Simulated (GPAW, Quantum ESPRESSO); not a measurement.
Consider BeCo (Pm-3m).

```xyz
2
Lattice="2.6060 0.0000 0.0000 0.0000 2.6060 0.0000 0.0000 0.0000 2.6060" Properties=species:S:1:pos:R:3 pbc="T T T"
Co    1.3030    1.3030    1.3030
Be    0.0000    0.0000    0.0000
```

Absorber: atom 1, with 8 Be at 2.26 Å and 6 Co at 2.61 Å (cube and octahedron, as in bcc, site symmetry m-3m). Method: GPAW, LDA, excited-electron core hole (neutral cell), 18-atom cell with 5.8 Å between holes, 4×4×4 k points, dipole transitions, Gaussian full width 1.33 eV up to 4 eV, rising linearly to 3.5 eV at 25 eV.

**Question.** Where do the maxima of the Co K edge fall?

Main maxima up to 30 eV above the zero (height): 2.9 eV (0.78), 7.3 eV (0.95) and 23.7 eV (2.56). A K edge sees empty p states, which here mix into the lowest empty bands, so that weight starts at the zero. The total-energy difference is 7688.48 eV. The tabulated edge of the element is 7709 eV. The functional leaves an error in such absolute values: in the free atom LDA prices this hole 16.9 eV below PBE (computed apart), and PBE is itself good to a few eV.

The Co K spectrum (energy from the lowest empty level; intensity scaled to a mean of 1 over the first 20 eV):

```csv
E (eV),intensity
-2.0,0.00
-1.5,0.00
-1.0,0.02
-0.5,0.10
0.0,0.24
0.5,0.38
1.0,0.51
1.5,0.63
2.0,0.72
2.5,0.76
3.0,0.77
3.5,0.71
4.0,0.57
4.5,0.45
5.0,0.39
5.5,0.42
6.0,0.56
6.5,0.78
7.0,0.93
7.5,0.94
8.0,0.90
8.5,0.88
9.0,0.87
9.5,0.88
10.0,0.89
10.5,0.90
11.0,0.89
11.5,0.86
12.0,0.80
12.5,0.78
13.0,0.81
13.5,0.88
14.0,0.98
14.5,1.07
15.0,1.15
15.5,1.24
16.0,1.35
16.5,1.47
17.0,1.61
17.5,1.75
18.0,1.90
18.5,2.04
19.0,2.16
19.5,2.22
20.0,2.24
20.5,2.24
21.0,2.25
21.5,2.28
22.0,2.36
22.5,2.44
23.0,2.52
23.5,2.56
24.0,2.55
24.5,2.49
25.0,2.36
25.5,2.18
26.0,1.95
26.5,1.71
27.0,1.49
27.5,1.32
28.0,1.20
28.5,1.14
29.0,1.13
29.5,1.14
30.0,1.17
30.5,1.21
31.0,1.25
31.5,1.29
32.0,1.32
```

The hole lies in one spin channel, while the script sums the empty states of both and takes the lower zero; where the two channels are split, this blurs and shifts the curve. Quadrupole 1s→3d transitions, which feed the pre-edge, are not in the dipole spectrum. The starting moments shrank to 0.36 μB or less, so this is hardly a magnetic state. The holes are only 5.8 Å apart, so the shape is probably not converged with cell size; no larger cell was run here. The mesh is coarse (0.31 Å⁻¹ between points), so small maxima may be mesh ripples. Lifetime broadening is put in by hand, and intensities beyond about 20 eV depend on it and on the partial waves. The structure is a published determination, not relaxed.

What the underlying runs cost (GPAW, LDA, spin-polarised, BeCo, cutoff 500 eV), all on 4 MPI ranks of Arm Neoverse V1, shared host:

| run | atoms | k-mesh | spectrum's k-mesh | empty bands | core hole | wall time |
| --- | --- | --- | --- | --- | --- | --- |
| SCF | 2 | 9×9×9 | – | – | – | 8.1 s |
| core-level spectrum | 18 | 3×3×3 | 4×4×4 | 143 | XCH | 17 min |

[Banner, clock and machine lines of the logs are left out without a mark of their own.]

[Logs are printed without paths, hosts, clocks, repeated set-up lines and the standing remarks that a program may print on its own settings, such as how far it seeks lower states.]

[Hosts, paths, dates, database ids (printed as entryN), source tags and the programs' standing remarks are cut or masked in the printed files.]

[Lists of maxima count a maximum above −3 eV only where it reaches 4 % of the highest in the window and stands out from its surroundings by 2 % of it (1.5 % where it reaches 55 %); shoulders and weaker maxima are passed over, and of the rest the first, up to two pre-edge ones and the few strongest are named.]

[This study's Quantum ESPRESSO runs used version 7.5.]
